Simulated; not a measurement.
## Optical response of HgS (Metacinnabar)

What colour and refractive index does HgS (Metacinnabar) have at this level of theory?

Method: DFT, PBE, plane-wave PAW, default files, scalar-relativistic, independent-particle optical response without local fields.

## (1) The structure

Symmetry: F-43m, No. 216, cubic system. Conventional cell: a = 5.852 Å, b = 5.852 Å, c = 5.852 Å, α = 90.00°, β = 90.00°, γ = 90.00°. Nearest to Hg lie 4 S at 2.53 Å. S has 4 Hg at 2.53 Å nearest. Farther neighbours and most contacts between anions are not listed.

## (2) Ground state and bands

The self-consistent density comes first; it also tells whether there is a gap, which decides the occupations and the need for a Drude term.

This step: DFT, PBE, plane-wave PAW, default files, scalar-relativistic, ground state.

File input.yaml:

```yaml
crystal:
  lattice:
    - [0.0, 2.92585, 2.92585]
    - [2.92585, 0.0, 2.92585]
    - [2.92585, 2.92585, 0.0]
  atoms:
    - { symbol: Hg, position: [0.0, 0.0, 0.0] }
    - { symbol: S, position: [0.75, 0.75, 0.75] }
kpoints:
  mp_grid: { grid: [7, 7, 7] }
  band_path:
    path:
      - [[0.0, 0.0, 0.0], [0.5, 0.0, 0.5], [0.5, 0.25, 0.75], [0.375, 0.375, 0.75], [0.0, 0.0, 0.0], [0.5, 0.5, 0.5], [0.625, 0.25, 0.625], [0.5, 0.25, 0.75], [0.5, 0.5, 0.5], [0.375, 0.375, 0.75]]
      - [[0.625, 0.25, 0.625], [0.5, 0.0, 0.5]]
    npoints: 6
scf:
  occupations: { method: fermi_dirac, width: 0.05 }
  n_extra_bands: 6
hamiltonian:
  xc: pbe
  pseudopotentials: { kind: paw }
output:
  forces: true
  stress: true
  populations: true
  write_bands: true
  write_density: true
  write_potential: true
  elf: true
  volumetric_format: npy
```

On the command line:

```sh
dft run input.yaml --threads 4 --pin off --max-ram 8192MiB --backend cpu --events-out ev --progress --plain --runs-dir out
```

Numbers of over 12 decimals in the logs are rounded to 6 here.

The log of the run:

```text
scf.n_extra_bands = 6 over 13 filled bands (N_el = 26.0): the run solves 19 bands
Engine: dft, x86_64-unknown-linux-gnu
Pseudopotentials: kind: paw
Pseudopotential: Hg, paw, valence charge 20, recommended cutoff 420 eV (normal), Hg.paw
Pseudopotential: S, paw, valence charge 6, recommended cutoff 420 eV (normal), S.paw
Functional definition: PBE
  parameter kappa = 0.804
  parameter beta = 0.066725
  exchange = pbe_x(kappa = kappa, mu = beta*pi^2/3)
  correlation = pbe_c(beta = beta)
Crystal: 2 atoms, lattice volume = 50.094 Å³
Basis set: ecut = 420 eV, 941 PW (Γ), exchange–correlation on 60×60×60 points (8 copies of the dense FFT grid, shifted against one another)
Bands: 19, of which v1, the nominal top of the filled ones, is band 13 counted from 1 (12 counted from 0)
Symmetry: 24 space group operations
Space group: F-43m (ITA 216), of the structure as read, at distance tolerance 3.7e-5 Å
k-points: 20 of 343 (time reversal used)
Non-local potential: Hg, projectors of the file, l = 0: 3, l = 1: 2, l = 2: 2, l = 3: 1
Non-local potential: S, projectors of the file, l = 0: 2, l = 1: 2, l = 2: 2
PAW form: soft (Blöchl's): semilocal exchange-correlation on the pseudo side does not see the compensation charge
PAW one-centre angular grid: Hg, 590 points (default); XC on 64 Gauss nodes
PAW one-centre angular grid: S, 110 points (default); XC on 64 Gauss nodes
Initial density: superposition of atomic densities (neutral atoms: chi_scale 0, normalization atom), corrected by the library's trained network
Initial wavefunctions: pseudopotential atomic-orbital guess
Functional: x = pbe(κ = 0.804, μ = 0.219515), c = pbe(β = 0.066725)
SCF iter   1: F=—  HF=-14715.763110 eV  |F-HF|=—  |Δ(HF+E_count)|=         —  Δρ=9.77e-4  dr2=5.76e-4  ethr=1.77e-3  ⟨swp⟩=5.7  Hψ=1879  notcnv=0  defer=6
preconditioner: auto → none  [insulator: Δε(μ)=0.909 eV  Ē_g=13.202 eV  σ=0.050 eV  W_gap=0.71  n_scr=14 (ndim 8)  ℏωp=22.3 eV  f_vac=0.120  D(μ)=0.09/eV (n_scr^D=0)  ε∞_Penn≈3.8]
SCF iter   2: F=—  HF=-14715.763598 eV  |F-HF|=—  |Δ(HF+E_count)|=   4.88e-4  Δρ=4.95e-4  dr2=1.00e-4  ethr=2.21e-6  ⟨swp⟩=2.7  Hψ=865  notcnv=0  defer=13
SCF iter   3: F=—  HF=-14715.763610 eV  |F-HF|=—  |Δ(HF+E_count)|=   1.23e-5  Δρ=2.02e-4  dr2=1.06e-5  ethr=3.85e-7  ⟨swp⟩=2.0  Hψ=509  notcnv=0  defer=13
SCF iter   4: F=—  HF=-14715.763631 eV  |F-HF|=—  |Δ(HF+E_count)|=   2.13e-5  Δρ=5.43e-5  dr2=7.16e-7  ethr=4.07e-8  ⟨swp⟩=2.0  Hψ=521  notcnv=0  defer=13
iter 5 did not close the SCF: its close was put off for the readings that it lacked (scf_convergence_deferred on its scf_iter line)
SCF iter   5: F=-14715.763634 eV  HF=-14715.763634 eV  |F-HF|=5.81e-8  |Δ(HF+E_count)|=   2.82e-6  Δρ=7.05e-6  dr2=1.53e-8  ethr=2.75e-9  ⟨swp⟩=2.0  Hψ=533  notcnv=0  defer=13
SCF iter   6: F=-14715.763634 eV  HF=-14715.763634 eV  |F-HF|=3.13e-9  |Δ(HF+E_count)|=   6.34e-8  Δρ=2.12e-6  dr2=1.26e-9  ethr=5.89e-11  ⟨swp⟩=9.3  Hψ=2348  notcnv=0
SCF 1 converged in 6 iterations: F = -14715.763634 eV  dr2 = 1.26e-9
  greatest PAW one-centre occupation: 1.000 electrons in one spin orbital (limit 2), on the Hg atom at site 0 (counted from 0), in its partial waves of l = 0
NSCF: frozen V_eff on 62 k-points
SCF converged after 6 iterations
Free energy (F): -14715.763634 eV
Harris-Foulkes:  -14715.763634 eV  (|F-HF|=3.13e-9)
Internal energy: -14715.762864 eV  (E = F + TS)
E sigma→0 (E₀):  -14715.763249 eV
Entropy (-TS):   -0.000770 eV (-0.385 meV/atom)
Fermi energy:    8.379645 eV
--- Per-component energies (eV) ---
  E_band       = -493.063450
  E_kinetic    = 709.965100
  E_local      = -3428.517066  (includes V_loc(G=0)·N_el)
  E_nonlocal   = 101.515490
  E_hartree    = 1458.981199
  E_xc         = -317.125383
  E_vxc        = -349.229579  (∫ρ·V_xc dr)
  E_paw        = -10544.246039  (= ΣΔE_a)
  E_vpaw       = -444.759796  (= ΣTr[D̂ρ^β])
  E_aug_tail   = 0.000954  (compensation charges beyond the density's cutoff)
  E_ewald      = -2696.337119
  E_smearing   = -0.000770  (= −TS)
  E_closure    = 0.000000  (closes the sum)
  Σ components = -14715.763634   (vs F -14715.763634, Δ=0.00e0)
--- Forces (eV/Å), atoms counted from 1 ---
  atom   1  Hg    -0.00000000     0.00000000     0.00000000
  atom   2  S      0.00000000    -0.00000000    -0.00000000
  max |Σ_I F_I| component: 2.73e-16 eV/Å
--- Stress (GPa, compression-positive) ---
        4.264330      -0.000000      -0.000000
       -0.000000       4.264330       0.000000
       -0.000000       0.000000       4.264330
  P = ⅓ Tr σ = 4.2643 GPa (42.643 kbar)
--- Band table (eV; the first three rows and the last of 20) ---
  k-point 0: bands = [... 9 lower, 2.1458, 7.8899, 8.3340, 8.3340, 8.3340, 14.3339, 14.3339, 14.3339, ... 2 higher]
  k-point 1: bands = [... 9 lower, 2.1430, 6.6434, 8.1396, 8.1396, 9.2467, 13.8904, 14.5937, 14.5937, ... 2 higher]
  k-point 2: bands = [... 9 lower, 2.1605, 4.9610, 7.7246, 7.7246, 9.8326, 14.0856, 14.9874, 14.9874, ... 2 higher]
  k-point 19: bands = [... 9 lower, 2.7970, 3.2626, 5.4620, 6.2700, 11.9826, 13.4998, 15.2581, 16.5762, ... 2 higher]
--- Löwdin populations: 2 sites ---
  site symbol       q [e]
     0     Hg     18.8711
     1      S      6.9049
  spilling = 0.008613 (of n_electrons = 26.000000)
```

It took 0.87 s on 4 threads of Intel Xeon 6975P-C (Granite Rapids), shared host; peak memory 0.41 GiB; 2.6 s of CPU time.

Numbers from this step:

- free energy: -14715.7636 eV
- Fermi energy: 8.380 eV
- electrons: 26
- symmetry operations: 24
- pressure: 4.264 GPa
- volume: 50.09 Å³
- gap on the path: 0 eV

There are states at the Fermi level within the smearing, so the occupations stay smeared and the carriers get a Drude term. The cell is left with a pressure of 4.3 GPa, as it stands unrelaxed at this level.

Electronic bands along the path, in eV, zero at the Fermi level; # counts the bands kept:

| point | #5 | #6 | #7 | #8 | #9 | #10 | #11 | #12 |
| --- | --- | --- | --- | --- | --- | --- | --- | --- |
| Γ | -6.23 | -0.49 | -0.05 | -0.05 | -0.05 | 5.95 | 5.95 | 5.95 |
| halfway | -6.16 | -2.85 | -1.28 | -1.28 | 2.40 | 4.04 | 7.55 | 7.55 |
| X | -5.80 | -4.91 | -2.38 | -2.38 | 3.19 | 3.38 | 8.46 | 10.20 |
| halfway | -5.62 | -5.05 | -2.63 | -2.38 | 3.47 | 4.07 | 8.15 | 8.41 |
| W | -5.46 | -5.20 | -2.87 | -2.37 | 3.78 | 5.25 | 6.71 | 7.83 |
| halfway | -5.54 | -5.15 | -2.89 | -2.16 | 3.57 | 4.86 | 7.29 | 8.14 |
| K | -5.59 | -5.15 | -2.92 | -1.94 | 3.29 | 4.67 | 8.08 | 8.45 |
| halfway | -6.16 | -3.31 | -1.67 | -0.59 | 2.17 | 5.48 | 6.29 | 6.73 |
| Γ | -6.23 | -0.49 | -0.05 | -0.05 | -0.05 | 5.95 | 5.95 | 5.95 |
| halfway | -6.23 | -2.99 | -0.55 | -0.55 | 1.36 | 5.54 | 6.53 | 6.53 |
| L | -5.83 | -5.56 | -1.02 | -1.02 | 1.56 | 6.70 | 6.70 | 6.88 |
| halfway | -5.80 | -5.26 | -2.15 | -1.37 | 2.67 | 5.58 | 7.14 | 7.32 |
| U | -5.59 | -5.15 | -2.92 | -1.94 | 3.29 | 4.67 | 8.08 | 8.45 |
| halfway | -5.54 | -5.15 | -2.89 | -2.16 | 3.57 | 4.86 | 7.29 | 8.14 |
| W | -5.46 | -5.20 | -2.87 | -2.37 | 3.78 | 5.25 | 6.71 | 7.83 |
| halfway | -5.78 | -5.19 | -2.34 | -1.53 | 2.93 | 5.57 | 6.57 | 7.97 |
| L | -5.83 | -5.56 | -1.02 | -1.02 | 1.56 | 6.70 | 6.70 | 6.88 |
| halfway | -5.80 | -5.26 | -2.15 | -1.37 | 2.67 | 5.58 | 7.14 | 7.32 |
| K | -5.59 | -5.15 | -2.92 | -1.94 | 3.29 | 4.67 | 8.08 | 8.45 |
| jump to U | -5.59 | -5.15 | -2.92 | -1.94 | 3.29 | 4.67 | 8.08 | 8.45 |
| halfway | -5.70 | -5.00 | -2.61 | -2.26 | 3.26 | 3.80 | 8.31 | 9.41 |
| X | -5.80 | -4.91 | -2.38 | -2.38 | 3.19 | 3.38 | 8.46 | 10.20 |

ELF in the ac plane of a cell with a along [110], b along [-110] and c along [001] of the cube at fractional y = 0.000, with atoms of Hg and S within 0.2 Å of it. It is the smooth field of the valence electrons, not physical close to the nuclei.

Ten even steps from '_' (0.01) to '@' (0.84), each cell a mean:
```
##**++--::....::--++**##**++==::......::==++**
++++==--..____..--==++++++==--::______::--==++
==----::________::----==----::..______..::----
::::....________....::::::::..__________..::::
..____________________..______________________
______________________________________________
______________________________________________
______..::::::::..____________..::--::..______
____..--**####**--..________::++####**++::____
__..--##@@@@@@@@##--______::++%%@@@@@@%%++::__
__..++%%@@####@@%%++..____--##@@%%**%%@@##--__
..::**@@%%..::%%@@**::....==%%@@==__++@@%%--..
::::==@@@@====@@@@==::::::--##@@**::##@@##--::
==----**@@@@@@@@**----====--==%%@@@@@@%%==--==
**++----##@@@@##----++****==--++%%@@%%++--==**
%%**==::--++++----==**%%##++--::==++==::--++##
```

Electrostatic potential energy in the ac plane of a cell with a along [110], b along [-110] and c along [001] of the cube at fractional y = 0.000, with atoms of Hg and S within 0.2 Å of it. With pseudopotentials it is smooth inside the atoms' cores, unlike the true potential.

Ten even steps from '_' (-37 eV) to '@' (13 eV), each cell a mean:
```
____==%%@@@@@@@@%%--______..**@@@@@@@@@@**..__
__::**@@@@@@@@@@%%**::__..==%%@@@@@@@@@@%%==..
**##%%@@@@@@@@@@@@%%##****%%@@@@@@@@@@@@@@%%**
@@@@@@@@@@@@@@@@@@@@@@@@@@@@@@@@@@@@@@@@@@@@@@
@@@@@@@@@@@@@@@@@@@@@@@@@@@@@@@@@@@@@@@@@@@@@@
@@@@@@@@@@@@@@@@@@@@@@@@@@@@@@@@@@@@@@@@@@@@@@
@@@@@@@@@@@@@@@@@@@@@@@@@@@@@@@@@@@@@@@@@@@@@@
@@@@@@@@@@@@@@@@@@@@@@@@@@@@@@@@@@@@@@@@@@@@@@
@@@@@@@@@@@@@@@@@@@@@@@@@@@@@@@@@@@@@@@@@@@@@@
@@@@@@@@##****##@@@@@@@@@@@@@@%%**++**%%@@@@@@
@@@@@@%%--....==%%@@@@@@@@@@@@**::..::**@@@@@@
@@@@@@**..--::::**@@@@@@@@@@%%==..--..==%%@@@@
%%%%%%##::::::::##%%%%%%%%%%%%==..::..==%%%%%%
--++##%%++----++%%##++--==**%%##==::==##%%**==
__..++%%%%%%%%%%%%++..____::##%%%%##%%%%##::__
____--%%@@@@@@@@%%--______..**@@@@@@@@%%**____
```

(Continued in part 2 of 2.)

[Logs are printed without paths, hosts, clocks, repeated set-up lines and the standing remarks that a program may print on its own settings, such as how far it seeks lower states.]

[Hosts, paths, dates, database ids (printed as entryN), source tags and the programs' standing remarks are cut or masked in the printed files.]
